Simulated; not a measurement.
# The substitutional impurity B_N in Si3N4 (P6_3/m) at charge −1, part 2 of 2

How does the lattice of Si3N4 (P6_3/m) respond to B_N at charge −1, and which states lie at the filling edge? The model is a cell of 126 host atoms with 1 N taken out and 1 B put in.

Plane-wave PAW DFT, PBEsol; relaxation and single points of a defect supercell at fixed charge in a uniform background.

So far: The starting structure; Geometry, PBEsol.

**3. Single point on the relaxed structure**

Level of this step: plane-wave PAW DFT, PBEsol; single point of a charged defect supercell on the structure relaxed with PBEsol; PAW set soft_1.

The relaxed structure is kept and the sampling changed to a 2×2×2 shifted mesh. This run also reports how far each state near the gap is spread, and the spin density at the nuclei.

The sampling is now a 2×2×2 shifted mesh.

qm1_M1.point/input.yaml reads:

```yaml
crystal:
  checkpoint: "../qm1_M1.relax.run"
  host: checkpoint
total_charge: -1
basis:
  ecutwfc: 420
  xc_grid: 2
hamiltonian:
  xc: pbesol
  pseudopotentials: { kind: paw, paw: { folder: soft_1 }, xc_functional: pbe }
kpoints:
  mp_grid: { grid: [2, 2, 2], shift: [0.5, 0.5, 0.5] }
magnetization:
  spin_polarized: true
  initial_magnetization: 1
  spin_locking: { lock_magnetization: hard }
scf:
  occupations: { method: fermi_dirac, width: 0.01 }
  max_iter: 80
output:
  forces: true
  eigenvalues: true
  charged_corrections:
    epsilon: [4.29, 4.29, 4.37]
    static_epsilon: [8.29, 8.29, 8.25]
    defect_position: [0.576408, 0.453208, 0.583333]
  eigenstates: { localisation: true }
  populations: true
  efg: {}
checkpoint:
  read: "../qm1_M1.relax.run"
  write: "../qm1_M1.point.run"
  compress: false
  write_wavefunctions: false
  write_every: 100000
```

The run is started by

```
> dft run input.yaml --threads 4 --pin off --max-ram 15073MiB --backend cpu --events-out ev --progress --plain --runs-dir out
```

Numbers of over 12 decimals in the logs are rounded to 6 here.

The program printed:

```text
[...]
crystal.checkpoint: the structure is that of <dir>, a `relax` run, at its step 6: its result, under pbesol at a charge of -1 e; 126 atoms read, 0 with a starting moment; crystal.structure_sha256 for this input is
[...]
Crystal: 126 atoms, lattice volume = 1318.628 Å³
Basis set: ecut = 420 eV, 25805 PW (Γ), exchange–correlation on 180×180×120 points (8 copies of the dense FFT grid, shifted against one another)
Bands: 414, of which v1, the nominal top of the filled ones, is band 288 counted from 1 (287 counted from 0)
Symmetry: 1 space group operations
[...]
k-points: 4 of 8 (time reversal used)
[...]
Stability of the state it starts from, as read at its close in the collinear treatment: not read negative (Ritz values of 1 − χ₀K, real part plus size of imaginary part, from 1.1 to 1.5, by its mixing steps under no symmetry); [...]
Starting moments: Σ|m| = 1 μB on 126 of 126 sites; this step starts from the density that it was given
[...]
iter 1 solved again at ethr=7.32e-8 eV; its pass at ethr=3.10e-3 eV (dr2=4.21e-4 eV) is discarded
[...]
SCF iter   5: F=-60723.614071 eV  HF=-60723.614071 eV  |F-HF|=3.22e-9  |Δ(HF+E_count)|=   2.24e-8  Δρ=1.75e-7 (↑1.75e-7 ↓1.68e-7)  dr2=2.63e-9  dr2_m=2.99e-11  M=1.000 μB ∫|m|=1.065 μB  ethr=3.89e-12  ⟨swp⟩=3.0  Hψ=5946  notcnv=0
SCF 1 converged in 5 iterations: F = -60723.614071 eV  dr2 = 2.63e-9
[...]
SCF converged after 5 iterations
Magnetization: 1.0000 μB (288.0000 up, 287.0000 down)
Absolute magnetization: 1.0675 μB (∫|ρ↑−ρ↓|, with the PAW one-centre terms)
[...]
Per-site moments (μB) at R_I (Å): [(0.000100901, 0.713787), (0.000565802, 0.713764), (1.228806873561963e-6, 0.715126), [... 123 left out ...]
Free energy (F): -60723.614071 eV
[...]
Internal energy: -60723.614071 eV  (E = F + TS)
E sigma→0 (E₀):  -60723.614071 eV
Fermi energy:    10.243862 (↑ 11.190935, ↓ 9.555712) eV
[...]
--- Forces (eV/Å), atoms counted from 1 ---
  atom   1  Si     0.00016302     0.00041378     0.00115658
  atom   2  Si     0.00210446    -0.00403534    -0.00214098
  [... 53 atoms left out ...]
  atom  56  Si     0.00615671    -0.01491505    -0.00067742
  [... 2 atoms left out ...]
  atom  59  Si     0.00097738     0.00397277     0.00333830
  [... 2 atoms left out ...]
  atom  62  N      0.00420041     0.00704320    -0.00129103
  [... 3 atoms left out ...]
  atom  66  N     -0.00226680    -0.00517562     0.00141644
  [... 7 atoms left out ...]
  atom  74  N      0.00173550    -0.00229445    -0.00073554
  [... 6 atoms left out ...]
  atom  81  N      0.00112617    -0.00255125    -0.00177468
  [... 1 atom left out ...]
  atom  83  B     -0.01056530     0.00653674    -0.00301969
  [... 17 atoms left out ...]
  atom 101  Si     0.00166590     0.00383276    -0.00225001
  [... 14 atoms left out ...]
  atom 116  N      0.00256606    -0.00012698     0.00026674
  [... 6 atoms left out ...]
  atom 123  N      0.00076076    -0.00199363     0.00105711
  [... 3 atoms left out ...]
  max |Σ_I F_I| component: 7.70e-6 eV/Å
--- PAW observables at the nuclei: V_zz in 10²¹ V/m², potentials from the cell's mean, atoms counted from 1 ---
  [... 110 lines on atoms farther from the defect left out ...]
  atom  56  Si V_zz =    -5.538605   η = 0.1453   by run symmetry: allowed
            electrostatic potential = -1361.119188 V   contact ρ = 12822.747617 e/Å³   contact ρ_s (e/Å³): all electrons -0.155150, valence -0.148523
  [... 4 lines on atoms farther from the defect left out ...]
  atom  59  Si V_zz =    -6.487622   η = 0.2015   by run symmetry: allowed
[...]
atom  62  N  V_zz =    -4.141933   η = 0.4162   by run symmetry: allowed
[...]
atom  66  N  V_zz =    -4.602983   η = 0.1688   by run symmetry: allowed
[...]
atom  74  N  V_zz =    -4.615121   η = 0.2460   by run symmetry: allowed
[...]
atom  81  N  V_zz =    -4.581439   η = 0.2163   by run symmetry: allowed
[...]
atom  83  B  V_zz =    +2.494112   η = 0.0232   by run symmetry: allowed
[...]
atom 101  Si V_zz =    -6.487891   η = 0.2017   by run symmetry: allowed
[...]
atom 116  N  V_zz =    -4.614651   η = 0.2463   by run symmetry: allowed
[...]
atom 123  N  V_zz =    -4.581152   η = 0.2164   by run symmetry: allowed
[...]
F Makov-Payne    = n/a  (the rows are of the electrons' constant alone; dft place-levels tells what screens the charge)
[...]
--- Band table (eV; the first three rows and the last of 8) ---
[...]
[... further k-points left out ...]
--- Löwdin populations: 126 sites ---
  site symbol       q [e]    m [muB]
     0     Si      2.6464     0.0002
     1     Si      2.6507     0.0026
  [... 53 atoms left out ...]
    55     Si      2.8126     0.0158
  [... 2 atoms left out ...]
    58     Si      2.8139     0.0158
  [... 2 atoms left out ...]
    61      N      5.9073     0.0146
  [... 3 atoms left out ...]
    65      N      5.9098     0.0121
  [... 7 atoms left out ...]
    73      N      5.8961     0.0151
  [... 6 atoms left out ...]
    80      N      5.8963     0.0207
  [... 1 atom left out ...]
    82      B      4.0039     0.7009
  [... 17 atoms left out ...]
   100     Si      2.8139     0.0158
  [... 14 atoms left out ...]
   115      N      5.8961     0.0151
  [... 6 atoms left out ...]
   122      N      5.8963     0.0207
  [... 3 atoms left out ...]
  spilling = 0.014109 (of n_electrons = 575.000000)
```

It took 8 min on 4 threads of Arm Neoverse V1, shared host; peak memory 9.8 GiB.

In the SCF lines HF is the Harris–Foulkes energy and dr2 the Hartree energy of the density residual, in eV; the loop may stop once dr2 is under the threshold and the program's other checks hold. Hψ counts applications of the Hamiltonian.

Under PBEsol at a 2×2×2 shifted mesh the largest force component on this structure is 0.01 eV/Å.

States next to the filling edge at the first k-point, on the run's own zero (eigenstates.tsv). The participation number counts the atoms that a state is spread over, of 126; bands count from 0.

```tsv
spin	band	energy (eV)	occupation	participation	largest share on	share
down	281	7.670	1.00	35.1	N63	0.07
down	282	7.714	1.00	30.5	N20	0.09
down	283	7.786	1.00	57.5	N24	0.05
down	284	7.839	1.00	46.0	N62	0.07
down	285	8.234	1.00	9.8	B83	0.26
down	286	8.377	1.00	9.8	B83	0.25
down	287	10.734	0.00	4.1	B83	0.48
down	288	12.631	0.00	96.4	Si88	0.02
down	289	12.684	0.00	92.0	Si45	0.02
down	290	12.706	0.00	106.7	Si18	0.02
down	291	12.899	0.00	85.5	Si52	0.02
up	282	7.696	1.00	28.5	N103	0.09
up	283	7.774	1.00	61.6	N24	0.05
up	284	7.830	1.00	43.8	N62	0.07
up	285	8.108	1.00	11.7	B83	0.24
up	286	8.255	1.00	11.0	B83	0.21
up	287	9.755	1.00	3.6	B83	0.51
up	288	12.627	0.00	97.3	Si88	0.02
up	289	12.678	0.00	92.8	Si48	0.02
up	290	12.699	0.00	104.4	Si18	0.02
up	291	12.898	0.00	85.8	Si52	0.02
up	292	12.940	0.00	88.0	Si11	0.02
```

Under PBEsol at the first k-point of a 2×2×2 shifted mesh, the highest filled state is spin up, spread over 4 of 126 atoms, and the lowest empty one, 0.98 eV above it, is spin down, spread over 4 of 126 atoms.

Valence electrons by atom (Löwdin), nearest atoms first, with the excess over far atoms of the same element, which can also hold differences between inequivalent host sites (the log counts sites from 0):

```tsv
atom	distance from the centre (Å)	electrons	excess
B83	0.09	4.004	-
Si59	1.80	2.814	0.165
Si101	1.80	2.814	0.165
Si56	1.87	2.813	0.164
N81	2.89	5.896	-0.012
N123	2.89	5.896	-0.012
N62	2.90	5.907	-0.001
N74	2.93	5.896	-0.013
```

The largest moments in the atoms' spheres: B83 0.22, N113 0.02, N71 0.02, N81 0.01, N123 0.01, N62 0.01 μB.

Isotropic hyperfine couplings from the contact spin densities (Fermi contact term with core polarisation, no dipolar part), the largest:

```tsv
atom	isotope	distance from the centre (Å)	contact spin density (e/Å³)	A (MHz)
Si59	29Si	1.80	-0.273	35.9
Si101	29Si	1.80	-0.273	35.9
Si56	29Si	1.87	-0.155	20.4
Si52	29Si	4.51	0.135	-17.7
B83	11B	0.09	0.0587	12.5
N81	14N	2.89	0.156	7.5
N123	14N	2.89	0.156	7.5
N62	14N	2.90	0.133	6.4
Si96	29Si	4.44	0.0445	-5.9
Si12	29Si	4.44	0.0445	-5.9
```

From the caveats of place-levels on the PBEsol run of this state at a 2×2×2 shifted mesh, each cut to its opening words:

- charge −1 (1 μB): flagged: stability check not made

**4. What came out**

| Item | Value |
| --- | --- |
| charge | −1 |
| total moment | 1.00 μB, locked in the input |
| energy gained in the first finished relaxation of this state as set up | 5.69 eV, from the randomly displaced start |
| largest displacement from the ideal sites | 0.14 Å |
| neighbours of B83 | Si 1.83, Si 1.83, Si 1.83, N 2.82, N 2.92, N 2.92, N 2.94, N 2.94, N 2.96, N 2.96, N 2.96, N 2.96, Si 2.96 Å |
| correction by place-levels, image charge and alignment (PBEsol) | 0.19 eV |
| move of B83 off its site | 0.09 Å |
| highest filled state at the first k-point | spin up, spread over 4 of 126 atoms |
| lowest empty state at the first k-point | 0.98 eV above it, spin down, spread over 4 of 126 atoms |
| largest contact hyperfine coupling | 36 MHz (29Si, Si59) |

At charge −1 the cell relaxes by 5.69 eV from its start (a figure that depends in part on that start) in its first finished relaxation; after the last one (PBEsol) atoms stand up to 0.14 Å from the ideal sites; at the first k-point the highest filled state is spread over 4 of 126 atoms and the lowest empty one lies 0.98 eV above it. place-levels (PBEsol) holds charge −1 at 1 μB, and puts (0/−1) at 1.75 eV and (−1/−2) at 2.56 eV above the valence top, with a gap of 4.19 eV. The energy fell by 5.694 eV from the randomly displaced start; against the sites as typed, N116 ends farthest off, by 0.14 Å, once the mean shift is taken out. Against a neutral run at the same places, place-levels reads the difference in charge as narrow (1.45 Å where it is widest against the cell, wide from 1.98 Å); the carrier so read can be that of either run. Keep in mind: the images are only 8.7 Å apart; PBEsol makes the gap too small and tends to spread out bound carriers.

[Logs are printed without paths, hosts, clocks, repeated set-up lines and the standing remarks that a program may print on its own settings, such as how far it seeks lower states.]

[Hosts, paths, dates, database ids (printed as entryN), source tags and the programs' standing remarks are cut or masked in the printed files.]

[A defect's name tells the site on which it was built; relaxed atoms can leave that site.]

[For some hosts the program warned that the k-mesh of the response run may be too coarse for force constants and the static dielectric constant; such warnings are not shown here.]
